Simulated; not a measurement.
## V_Si-N_C in SiC (F-43m), charge −3

Aim: the structure, spin and electronic states of V_Si-N_C in SiC (F-43m) with charge −3. The model is a cell of 54 host atoms with 1 site emptied and N put on another atom's site.

Main program and level: unnamed code; plane-wave PAW DFT, r2SCAN; relaxation and single points of a defect supercell at fixed charge in a uniform background.

## Step 1: The structure

The cell holds 53 atoms: 26 Si, 26 C and 1 N. Cell: a = 9.242 Å, b = 9.242 Å, c = 9.242 Å, α = 60.0°, β = 60.0°, γ = 60.0°. It derives from SiC (space group F-43m). Nearest the centre at fractional (0.375, 0.542, 0.708): N30 at 0.94 Å, Si29 at 2.37 Å, Si25 at 2.37 Å, Si46 at 2.37 Å, C34 at 2.37 Å, C18 at 2.37 Å, C35 at 2.37 Å, C28 at 3.22 Å. The cell carries charge −3.

As a file:

```xyz
53
Lattice="0.0000 6.5349 6.5349 6.5349 0.0000 6.5349 6.5349 6.5349 0.0000" Properties=species:S:1:pos:R:3 pbc="T T T"
Si    0.0000    0.0000    0.0000
C     1.0891    1.0891    1.0891
Si    2.1783    2.1783    0.0000
C     3.2674    3.2674    1.0891
Si    4.3566    4.3566    0.0000
C     5.4457    5.4457    1.0891
Si    2.1783    0.0000    2.1783
C     3.2674    1.0891    3.2674
Si    4.3566    2.1783    2.1783
C     5.4457    3.2674    3.2674
Si    6.5349    4.3566    2.1783
C     7.6240    5.4457    3.2674
Si    4.3566    0.0000    4.3566
C     5.4457    1.0891    5.4457
Si    6.5349    2.1783    4.3566
C     7.6240    3.2674    5.4457
Si    8.7132    4.3566    4.3566
C     9.8023    5.4457    5.4457
Si    0.0000    2.1783    2.1783
C     1.0891    3.2674    3.2674
Si    2.1783    4.3566    2.1783
C     3.2674    5.4457    3.2674
Si    4.3566    6.5349    2.1783
C     5.4457    7.6240    3.2674
Si    2.1783    2.1783    4.3566
C     3.2674    3.2674    5.4457
Si    4.3566    4.3566    4.3566
C     5.4457    5.4457    5.4457
Si    6.5349    6.5349    4.3566
N     7.6240    7.6240    5.4457
Si    4.3566    2.1783    6.5349
C     5.4457    3.2674    7.6240
Si    6.5349    4.3566    6.5349
C     7.6240    5.4457    7.6240
C     9.8023    7.6240    7.6240
Si    0.0000    4.3566    4.3566
C     1.0891    5.4457    5.4457
Si    2.1783    6.5349    4.3566
C     3.2674    7.6240    5.4457
Si    4.3566    8.7132    4.3566
C     5.4457    9.8023    5.4457
Si    2.1783    4.3566    6.5349
C     3.2674    5.4457    7.6240
Si    4.3566    6.5349    6.5349
C     5.4457    7.6240    7.6240
Si    6.5349    8.7132    6.5349
C     7.6240    9.8023    7.6240
Si    4.3566    4.3566    8.7132
C     5.4457    5.4457    9.8023
Si    6.5349    6.5349    8.7132
C     7.6240    7.6240    9.8023
Si    8.7132    8.7132    8.7132
C     9.8023    9.8023    9.8023
```

The host's dielectric constants go in as inputs: 7.06 for the electrons alone, 10.43 with the ions, computed on the host (DFPT, PBEsol, on the r2SCAN cell), and a cell off the functional's own equilibrium shifts the ionic part.

The cell's shortest repeat is 9.2 Å.

The run is spin-polarised, with the moment locked to 2 μB.

## Step 2: Relaxation, r2SCAN

Each atom starts 0.05 Å or so off its site in a random direction: a symmetric start keeps its symmetry, and would miss off-centre moves and Jahn–Teller distortions. Forces are taken on a 2×2×2 shifted mesh. The cell holds 3 electrons more than the neutral one, with a uniform background that keeps it neutral on the whole. The moment is locked at 2 μB to get this spin state; other moments, where tried, are runs of their own.

qm3_M2.relax/input.yaml reads:

```yaml
crystal:
  lattice:
    - [0.0, 2.17829624, 2.17829624]
    - [2.17829624, 0.0, 2.17829624]
    - [2.17829624, 2.17829624, 0.0]
  atoms:
    - { symbol: Si, position: [0.0, 0.0, 0.0] }
    - { symbol: C, position: [0.25, 0.25, 0.25] }
  supercell: [3, 3, 3]
  defects: [{ vacancy: 34 }, { substitution: { at: 29, symbol: "N" } }]
total_charge: -3
basis:
  ecutwfc: 500
  xc_grid: 2
hamiltonian:
  xc: r2scan
  pseudopotentials: { kind: paw, paw: { folder: soft_1 } }
kpoints:
  mp_grid: { grid: [2, 2, 2], shift: [0.5, 0.5, 0.5] }
magnetization:
  spin_polarized: true
  initial_magnetization: 2
  spin_locking: { lock_magnetization: hard }
scf:
  occupations: { method: fixed }
  max_iter: 60
output:
  forces: true
  charged_corrections:
    epsilon: 7.06
    static_epsilon: 10.43
    defect_position: [0.375, 0.541667, 0.708333]
relax:
  f_tol: 0.02
  max_steps: 80
  random_displacement: { amplitude: 0.05, seed: 2014 }
checkpoint:
  write: "../qm3_M2.relax.run"
  compress: false
  write_wavefunctions: true
  write_every: 100000
```

Launch:

```console
$ dft run input.yaml --threads 4 --pin off --max-ram 7536MiB --backend cpu --events-out ev --progress --plain --runs-dir out
```

Numbers of over 12 decimals in the logs are rounded to 6 here.

Log:

```text
[... repeated set-up lines and file paths are left out, and long positions are rounded to six places ...]
Warning: This run holds its total moment fixed (magnetization.spin_locking.lock_magnetization: hard) and mixes its density by anderson or broyden (scf.mixing.algorithm, typed or taken by auto). [...]
Engine: dft, aarch64-unknown-linux-gnu
Pseudopotentials: kind: paw
Pseudopotential: Si, paw, valence charge 4, recommended cutoff 500 eV (meta_gga), soft_1/Si.paw
Pseudopotential: C, paw, valence charge 4, recommended cutoff 500 eV (meta_gga), soft_1/C.paw
Pseudopotential: N, paw, valence charge 5, recommended cutoff 500 eV (meta_gga), soft_1/N.paw
Functional definition: r2SCAN
  parameter k0 = 0.174
  parameter k1 = 0.065
  parameter a1 = 4.9479
  exchange = r2scan_x(k0 = k0, k1 = k1, a1 = a1)
  correlation = r2scan_c
Crystal: 53 atoms, lattice volume = 558.142 Å³
Basis set: ecut = 500 eV, 14163 PW (Γ), exchange–correlation on 144×144×144 points (8 copies of the dense FFT grid, shifted against one another)
Bands: 162, of which v1, the nominal top of the filled ones, is band 108 counted from 1 (107 counted from 0)
Symmetry: 1 space group operations
k-points: 4 of 8 (time reversal used)
Non-local potential: Si, projectors of the file, l = 0: 2, l = 1: 2, l = 2: 1
Non-local potential: C, projectors of the file, l = 0: 2, l = 1: 2, l = 2: 1
Non-local potential: N, projectors of the file, l = 0: 2, l = 1: 2, l = 2: 1
PAW form: soft (Blöchl's): semilocal exchange-correlation on the pseudo side does not see the compensation charge
PAW frozen core: Si, regenerated for the run's functional (the file was generated under x = pbe(κ = 0.804, μ = 0.219515), c = pbe(β = 0.066725))
PAW frozen core: C, regenerated for the run's functional (the file was generated under x = pbe(κ = 0.804, μ = 0.219515), c = pbe(β = 0.066725))
PAW frozen core: N, regenerated for the run's functional (the file was generated under x = pbe(κ = 0.804, μ = 0.219515), c = pbe(β = 0.066725))
PAW one-centre angular grid: Si, 302 points (default); XC on 160 Gauss nodes
PAW one-centre angular grid: C, 302 points (default); XC on 219 of its mesh's 2255 points in the sphere
PAW one-centre angular grid: N, 302 points (default); XC on 160 Gauss nodes
Initial density: superposition of atomic densities (chi_scale 0.1, normalization cell, long waves kept (reshape's long-wave potential 0.26 eV rms))
Starting moments: Σ|m| = 2 μB on 53 of 53 sites
Initial wavefunctions: pseudopotential atomic-orbital guess
Functional: x = r2scan, c = r2scan; τ floored in thin density (d = 2e-4 eV/Å³)
SCF iter   1: F=—  HF=-23553.170785 eV  |F-HF|=—  |Δ(HF+E_count)|=         —  Δρ=7.09e-2 (↑6.79e-2 ↓7.09e-2)  dr2=1.41e2  dr2_τ=3.60e0  dr2_m=3.16e-1  M=2.000 μB ∫|m|=2.000 μB  β_m=1.20  ethr=3.10e-3  ⟨swp⟩=5.0  Hψ=4511  notcnv=0  defer=408
preconditioner: auto → Resta (q_TF=auto, 2.329 Å⁻¹)  ε∞=3.9  [insulator: Δε(μ)=0.124 eV  Ē_g=13.536 eV  n_scr=112 (ndim 8)  ℏωp=23.1 eV  f_vac=0.000  ε∞_Penn≈3.9]
spin=Collinear: Resta preconditioning applied to the charge; magnetization (m = ρ↑ − ρ↓) channel mixes plain (no charge-response kernel on spin).
SCF iter   2: F=—  HF=-23527.377667 eV  |F-HF|=—  |Δ(HF+E_count)|=    2.58e1  Δρ=4.10e-2 (↑4.01e-2 ↓4.10e-2)  dr2=4.22e1  dr2_τ=2.53e-1  dr2_m=3.11e-1  M=2.000 μB ∫|m|=2.096 μB  β_m=1.20  ethr=3.10e-3  ⟨swp⟩=3.0  Hψ=2282  notcnv=0  defer=413  κ⁻¹=1.0e0(r=1)
SCF iter   3: F=—  HF=-23520.186974 eV  |F-HF|=—  |Δ(HF+E_count)|=    7.19e0  Δρ=1.87e-2 (↑1.87e-2 ↓1.82e-2)  dr2=6.08e0  dr2_τ=5.50e-2  dr2_m=9.77e-2  M=2.000 μB ∫|m|=2.219 μB  β_m=1.20  ethr=3.10e-3  ⟨swp⟩=3.2  Hψ=2179  notcnv=0  defer=414  κ⁻¹=1.5e-1(r=2)
SCF iter   4: F=—  HF=-23520.496948 eV  |F-HF|=—  |Δ(HF+E_count)|=   3.10e-1  Δρ=1.08e-2 (↑1.08e-2 ↓1.07e-2)  dr2=1.47e0  dr2_τ=9.39e-3  dr2_m=8.27e-3  M=2.000 μB ∫|m|=2.153 μB  β_m=1.20  ethr=2.81e-3  ⟨swp⟩=3.0  Hψ=1942  notcnv=0  defer=415  κ⁻¹=1.2e-2(r=3)
SCF iter   5: F=—  HF=-23520.719792 eV  |F-HF|=—  |Δ(HF+E_count)|=   2.23e-1  Δρ=5.94e-3 (↑5.67e-3 ↓5.94e-3)  dr2=4.76e-1  dr2_τ=2.71e-3  dr2_m=3.10e-3  M=2.000 μB ∫|m|=2.092 μB  β_m=1.20  ethr=6.80e-4  ⟨swp⟩=2.0  Hψ=1536  notcnv=0  defer=416  κ⁻¹=2.8e-3(r=4)
SCF iter   6: F=—  HF=-23520.774153 eV  |F-HF|=—  |Δ(HF+E_count)|=   5.44e-2  Δρ=2.03e-3 (↑2.03e-3 ↓1.81e-3)  dr2=6.21e-2  dr2_τ=6.32e-4  dr2_m=1.09e-3  M=2.000 μB ∫|m|=2.084 μB  β_m=1.20  ethr=2.20e-4  ⟨swp⟩=2.0  Hψ=1698  notcnv=0  defer=416  κ⁻¹=1.2e-3(r=5)
SCF iter   7: F=—  HF=-23520.789228 eV  |F-HF|=—  |Δ(HF+E_count)|=   1.51e-2  Δρ=1.08e-3 (↑7.42e-4 ↓1.08e-3)  dr2=1.58e-2  dr2_τ=1.45e-4  dr2_m=1.02e-3  M=2.000 μB ∫|m|=2.084 μB  β_m=1.20  ethr=2.87e-5  ⟨swp⟩=3.0  Hψ=2013  notcnv=0  defer=416  κ⁻¹=1.1e-4(r=6)
SCF iter   8: F=—  HF=-23520.791591 eV  |F-HF|=—  |Δ(HF+E_count)|=   2.36e-3  Δρ=6.25e-4 (↑4.80e-4 ↓6.25e-4)  dr2=6.06e-3  dr2_τ=4.52e-5  dr2_m=2.18e-4  M=2.000 μB ∫|m|=2.083 μB  β_m=1.20  ethr=7.31e-6  ⟨swp⟩=2.9  Hψ=1665  notcnv=0  defer=416  κ⁻¹=3.6e-5(r=7)
SCF iter   9: F=—  HF=-23520.792177 eV  |F-HF|=—  |Δ(HF+E_count)|=   5.86e-4  Δρ=2.50e-4 (↑2.38e-4 ↓2.50e-4)  dr2=8.13e-4  dr2_τ=9.95e-6  dr2_m=4.45e-5  M=2.000 μB ∫|m|=2.087 μB  β_m=1.20  ethr=2.81e-6  ⟨swp⟩=3.0  Hψ=1771  notcnv=0  defer=416  κ⁻¹=5.5e-6(r=8)
SCF iter  10: F=—  HF=-23520.792492 eV  |F-HF|=—  |Δ(HF+E_count)|=   3.15e-4  Δρ=1.74e-4 (↑1.49e-4 ↓1.74e-4)  dr2=3.78e-4  dr2_τ=2.93e-6  dr2_m=1.27e-5  M=2.000 μB ∫|m|=2.087 μB  β_m=1.20  ethr=3.76e-7  ⟨swp⟩=2.5  Hψ=1643  notcnv=0  defer=416  κ⁻¹=2.2e-6(r=8)
SCF iter  11: F=—  HF=-23520.792610 eV  |F-HF|=—  |Δ(HF+E_count)|=   1.18e-4  Δρ=7.24e-5 (↑7.15e-5 ↓7.24e-5)  dr2=6.83e-5  dr2_τ=5.38e-7  dr2_m=1.25e-6  M=2.000 μB ∫|m|=2.086 μB  β_m=1.20  ethr=1.75e-7  ⟨swp⟩=2.5  Hψ=1601  notcnv=0  defer=416  κ⁻¹=9.6e-6(r=8)
SCF iter  12: F=—  HF=-23520.792647 eV  |F-HF|=—  |Δ(HF+E_count)|=   3.75e-5  Δρ=3.37e-5 (↑2.42e-5 ↓3.37e-5)  dr2=1.49e-5  dr2_τ=1.57e-7  dr2_m=1.42e-6  M=2.000 μB ∫|m|=2.086 μB  β_m=1.20  ethr=3.16e-8  ⟨swp⟩=2.1  Hψ=1774  notcnv=0  defer=416  κ⁻¹=1.3e-5(r=8)
SCF iter  13: F=—  HF=-23520.792651 eV  |F-HF|=—  |Δ(HF+E_count)|=   4.00e-6  Δρ=2.43e-5 (↑1.56e-5 ↓2.43e-5)  dr2=9.71e-6  dr2_τ=6.07e-8  dr2_m=5.23e-7  M=2.000 μB ∫|m|=2.086 μB  β_m=1.20  ethr=4.63e-9  ⟨swp⟩=4.0  Hψ=3243  notcnv=0  κ⁻¹=4.6e-6(r=8)
SCF iter  14: F=-23520.792652 eV  HF=-23520.792652 eV  |F-HF|=3.45e-7  |Δ(HF+E_count)|=   1.06e-6  Δρ=9.38e-6 (↑8.89e-6 ↓9.38e-6)  dr2=2.05e-6  dr2_τ=1.14e-8  dr2_m=2.56e-8  M=2.000 μB ∫|m|=2.086 μB  ethr=4.50e-9  ⟨swp⟩=4.2  Hψ=3312  notcnv=0
SCF 1 converged in 14 iterations: F = -23520.792652 eV  dr2 = 2.05e-6
[...]
SCF iter   4: F=—  HF=-23523.716965 eV  |F-HF|=—  |Δ(HF+E_count)|=   3.70e-5  Δρ=4.68e-5 (↑2.05e-5 ↓4.68e-5)  dr2=2.80e-5  dr2_τ=3.68e-7  dr2_m=2.69e-6  M=2.000 μB ∫|m|=2.055 μB  β_m=1.20  ethr=9.37e-8  ⟨swp⟩=2.5  Hψ=1623  notcnv=0  defer=384  κ⁻¹=3.1e-4(r=3)
SCF iter   5: F=—  HF=-23523.716740 eV  |F-HF|=—  |Δ(HF+E_count)|=   2.25e-4  Δρ=1.59e-5 (↑1.33e-5 ↓1.59e-5)  dr2=5.19e-6  dr2_τ=2.44e-8  dr2_m=1.39e-7  M=2.000 μB ∫|m|=2.056 μB  β_m=1.20  ethr=1.30e-8  ⟨swp⟩=2.5  Hψ=1661  notcnv=0  defer=384  κ⁻¹=2.1e-4(r=4)
SCF iter   6: F=—  HF=-23523.716740 eV  |F-HF|=—  |Δ(HF+E_count)|=   1.90e-7  Δρ=3.83e-6 (↑3.83e-6 ↓3.73e-6)  dr2=2.65e-7  dr2_τ=2.08e-9  dr2_m=9.13e-9  M=2.000 μB ∫|m|=2.056 μB  β_m=1.20  ethr=2.40e-9  ⟨swp⟩=2.2  Hψ=1701  notcnv=0  defer=384  κ⁻¹=6.5e-5(r=5)
SCF iter   7: F=—  HF=-23523.716740 eV  |F-HF|=—  |Δ(HF+E_count)|=   6.18e-8  Δρ=3.00e-6 (↑2.56e-6 ↓3.00e-6)  dr2=1.74e-7  dr2_τ=1.33e-9  dr2_m=8.27e-9  M=2.000 μB ∫|m|=2.056 μB  β_m=1.20  ethr=4.63e-11  ⟨swp⟩=4.0  Hψ=3649  notcnv=0  κ⁻¹=6.3e-5(r=6)
SCF iter   8: F=—  HF=-23523.716740 eV  |F-HF|=—  |Δ(HF+E_count)|=   4.13e-8  Δρ=1.00e-6 (↑8.33e-7 ↓1.00e-6)  dr2=1.54e-8  dr2_τ=1.47e-10  dr2_m=5.00e-10  M=2.000 μB ∫|m|=2.056 μB  β_m=1.20  ethr=4.63e-11  ⟨swp⟩=2.9  Hψ=3947  notcnv=0  κ⁻¹=1.2e-5(r=7)
SCF iter   9: F=-23523.716740 eV  HF=-23523.716740 eV  |F-HF|=1.75e-9  |Δ(HF+E_count)|=   8.13e-9  Δρ=5.41e-7 (↑4.71e-7 ↓5.41e-7)  dr2=4.35e-9  dr2_τ=3.26e-11  dr2_m=6.08e-11  M=2.000 μB ∫|m|=2.056 μB  ethr=7.12e-12  ⟨swp⟩=3.0  Hψ=2863  notcnv=0
SCF 6 converged in 9 iterations: F = -23523.716740 eV  dr2 = 4.35e-9
relax step   6: F+E_penalty+E_count = -23523.71673994 eV  Δ(F+E_penalty+E_count) = -1.530e-4 eV  max|allowed force component| = 1.544e-2 eV/Å  Δτ_max = 0.0017 Å  (9 SCF iters, accepted)
NSCF: frozen V_eff on 4 k-points
the band table was solved once a step of the walk had ended and its energy, with any forces and stress, was formed, with the checks that follow a solve (7744 applications of the Hamiltonian). They found nothing against the state; [...]
iter 1 solved again at ethr=2.01e-12 eV; its pass at ethr=3.10e-3 eV (dr2=4.35e-9 eV) is discarded
SCF iter   1: F=—  HF=-23523.716740 eV  |F-HF|=—  |Δ(HF+E_count)|=         —  Δρ=5.40e-7 (↑4.71e-7 ↓5.40e-7)  dr2=4.35e-9  dr2_τ=3.26e-11  dr2_m=6.04e-11  M=2.000 μB ∫|m|=2.056 μB  β_m=1.20  ethr=2.01e-12  ⟨swp⟩=2.1  Hψ=4430  notcnv=0
SCF iter   2: F=-23523.716740 eV  HF=-23523.716740 eV  |F-HF|=1.17e-9  |Δ(HF+E_count)|=   1.10e-9  Δρ=4.11e-7 (↑3.61e-7 ↓4.11e-7)  dr2=2.55e-9  dr2_τ=1.41e-11  dr2_m=1.51e-11  M=2.000 μB ∫|m|=2.056 μB  ethr=2.01e-12  ⟨swp⟩=2.5  Hψ=2028  notcnv=0
SCF 7 converged in 2 iterations: F = -23523.716740 eV  dr2 = 2.55e-9
NSCF: frozen V_eff on 4 k-points
the band table was solved once a step of the walk had ended and its energy, with any forces and stress, was formed, with the checks that follow a solve (4862 applications of the Hamiltonian). They found nothing against the state; [...]
SCF converged after 2 iterations
Stability not checked: this state was not tested for a lower state beside it, because the mixer in use, unlike msr1, does not test its closes by its own steps (another_mixer; see scf.mixing.algorithm and scf.lower_state_search)
Magnetization: 2.0000 μB (109.0000 up, 107.0000 down)
Absolute magnetization: 2.0598 μB (∫|ρ↑−ρ↓|, with the PAW one-centre terms)
Spin contamination: 0.0102 ħ² per cell (⟨S²⟩ above its minimum at these occupations)
Per-site moments (μB) at R_I (Å): [(0.00516872, 0.775903), (0.00231828, 0.779014), (0.00541873, 0.776223), [... 50 left out ...]
Free energy (F): -23523.716740 eV
Harris-Foulkes:  -23523.716740 eV  (|F-HF|=1.17e-9)
Internal energy: -23523.716740 eV  (E = F + TS)
E sigma→0 (E₀):  -23523.716740 eV
Fermi energy:    11.188969 (↑ 11.719170, ↓ 10.501989) eV
--- Per-component energies (eV) ---
  E_band       = 610.769630
  E_kinetic    = 3651.717047
  E_local      = -2859.353204  (includes V_loc(G=0)·N_el)
  E_nonlocal   = 1187.901291
  E_hartree    = 967.128279
  E_xc         = -2724.328207
  E_vxc        = -3186.927961  (∫ρ·V_xc dr)
  E_paw        = -16249.919492  (= ΣΔE_a)
  E_vpaw       = -267.079788  (= ΣTr[D̂ρ^β])
  E_aug_tail   = 0.000364  (compensation charges beyond the density's cutoff)
  E_vtau       = 150.255327  (kinetic-family band-sum trace: ∫τ·v_τ [+ j·A + Jᵃ·Aᵃ] dr)
  E_ewald      = -7494.201873
  E_core_change = -2.660946  (= ΣΔE_core)
  E_smearing   = -0.000000  (= −TS)
  E_closure    = -0.000000  (closes the sum)
  E_deformation_potential = -52.815173  (in the stress; not in F)
  Σ components = -23523.716740   (vs F -23523.716740, Δ=0.00e0)
--- Forces (eV/Å), atoms counted from 1 ---
  atom   1  Si     0.00027292     0.00050325    -0.00093492
  atom   2  C     -0.00140642     0.00046289     0.00185749
  [... 10 atoms left out ...]
  atom  13  Si     0.00844206     0.01083966    -0.00816373
  [... 4 atoms left out ...]
  atom  18  C      0.00226916     0.00035638    -0.00057334
  [... 6 atoms left out ...]
  atom  25  Si    -0.00251391     0.00641470    -0.00109808
  [... 3 atoms left out ...]
  atom  29  Si    -0.00430413     0.00144132     0.00333517
  atom  30  N      0.00175894    -0.00357587    -0.00091799
  atom  31  Si     0.00197765     0.00393523     0.00514515
  [... 2 atoms left out ...]
  atom  34  C      0.00176941    -0.00046298    -0.00245519
  atom  35  C      0.00236224     0.00008643    -0.00405455
  [... 10 atoms left out ...]
  atom  46  Si     0.00086027    -0.00118253    -0.00002020
  [... 5 atoms left out ...]
  atom  52  Si    -0.00318674    -0.00362536    -0.00140435
  [... 1 atom left out ...]
  max |Σ_I F_I| component: 2.05e-3 eV/Å
--- Charged-cell corrections in eV (Makov–Payne, q = -3.000 e, ε = 10.430) ---
  F (periodic)     = -23523.716740  (uncorrected; the corrections below are reported, never added to it)
  E_corr1          = +2.179406  (monopole, q²α_M/2εL)
  F Makov-Payne    = -23521.537334  (F + E_corr1; no measured alignment; for a localised charge, not one spread in a band: unchecked)
  no potential alignment in this run, which stands beside a crystal: run the host's input off dft write-host-input, and read the two finished runs by dft place-levels (neither reads a slab, a wire or a sheet, whose cell leaves a vacuum)
--- Band table (eV; the first three rows and the last of 8) ---
  k-point 0 ↑: bands = ["-7.8744", "-6.8729", "-5.9411", "-5.3875", [... 154 left out ...] "17.8706", "17.8873", "18.0009", "18.1278"]
  k-point 1 ↑: bands = ["-7.8284", "-6.6860", "-6.2781", "-5.9397", [... 154 left out ...] "17.5832", "17.7610", "17.7852", "17.8445"]
  [... further k-points left out ...]
--- Relaxed structure (6 steps of the walk, 6 accepted, 0 SCFs on fresh bases) ---
  F+E_penalty+E_count = -23523.71673994 eV   max|allowed force component| = 1.544e-2 eV/Å
  atoms:
    - { symbol: Si, position: [-0.000104, -0.000239, -0.000701] }
    - { symbol: C, position: [0.082961, 0.083793, 0.083006] }
    [... 10 atoms left out ...]
    - { symbol: Si, position: [0.003079, 0.669474, -0.007224] }
    [... 4 atoms left out ...]
    - { symbol: C, position: [0.066485, 0.757042, 0.754140] }
    [... 6 atoms left out ...]
    - { symbol: Si, position: [0.335948, 0.333685, -0.006524] }
    [... 3 atoms left out ...]
    - { symbol: Si, position: [0.335849, 0.333287, 0.669732] }
    - { symbol: N, position: [0.425874, 0.387471, 0.759561] }
    - { symbol: Si, position: [0.334705, 0.669798, -0.007901] }
    [... 2 atoms left out ...]
    - { symbol: C, position: [0.420750, 0.757328, 0.399466] }
    - { symbol: C, position: [0.421024, 0.757056, 0.754539] }
    [... 10 atoms left out ...]
    - { symbol: Si, position: [0.659796, 0.333570, 0.669781] }
    [... 5 atoms left out ...]
    - { symbol: Si, position: [0.658532, 0.669789, 0.668494] }
    [... 1 atom left out ...]
```

Wall time 5.5 min (4 threads of Arm Neoverse V2, shared host); peak memory 3.2 GiB; 21 min of CPU time.

Step by step:

```csv
step,energy less that of the first step (eV),largest force component (eV/Å)
1,0.0000,2.9435
2,-2.2297,1.7927
3,-2.9040,0.2662
4,-2.9127,0.2107
5,-2.9239,0.0242
6,-2.9241,0.0154
```

The atoms that moved most (Å, from the sites as typed, ahead of the random displacement, the mean shift of all atoms taken out):

```csv
atom,dx,dy,dz,length
N30,-0.129,0.128,-0.129,0.223
C34,-0.066,-0.081,0.076,0.129
C35,0.075,0.063,0.076,0.124
C18,0.072,-0.078,-0.063,0.123
Si31,-0.032,-0.038,0.031,0.058
Si52,0.031,-0.036,-0.031,0.057
Si13,-0.030,-0.022,0.040,0.055
Si46,0.021,-0.020,-0.042,0.051
```

The largest force component ends at 0.0154 eV/Å, within the tolerance of 0.02 eV/Å. The energy fell by 2.92 eV, counted from the randomly displaced start.

The atoms nearest to the centre after the run:

```csv
atom,distance (Å)
N30,1.164
Si46,2.332
Si25,2.334
Si29,2.341
C35,2.491
C18,2.496
C34,2.499
Si52,3.179
Si31,3.179
Si50,3.182
Si13,3.183
Si33,3.193
Si17,3.193
C45,3.195
C47,3.196
C26,3.197
```

[end of part 1 of 2]

[Logs are printed without paths, hosts, clocks, repeated set-up lines and the standing remarks that a program may print on its own settings, such as how far it seeks lower states.]

[Hosts, paths, dates, database ids (printed as entryN), source tags and the programs' standing remarks are cut or masked in the printed files.]

[A defect's name tells the site on which it was built; relaxed atoms can leave that site.]

[For some hosts the program warned that the k-mesh of the response run may be too coarse for force constants and the static dielectric constant; such warnings are not shown here.]
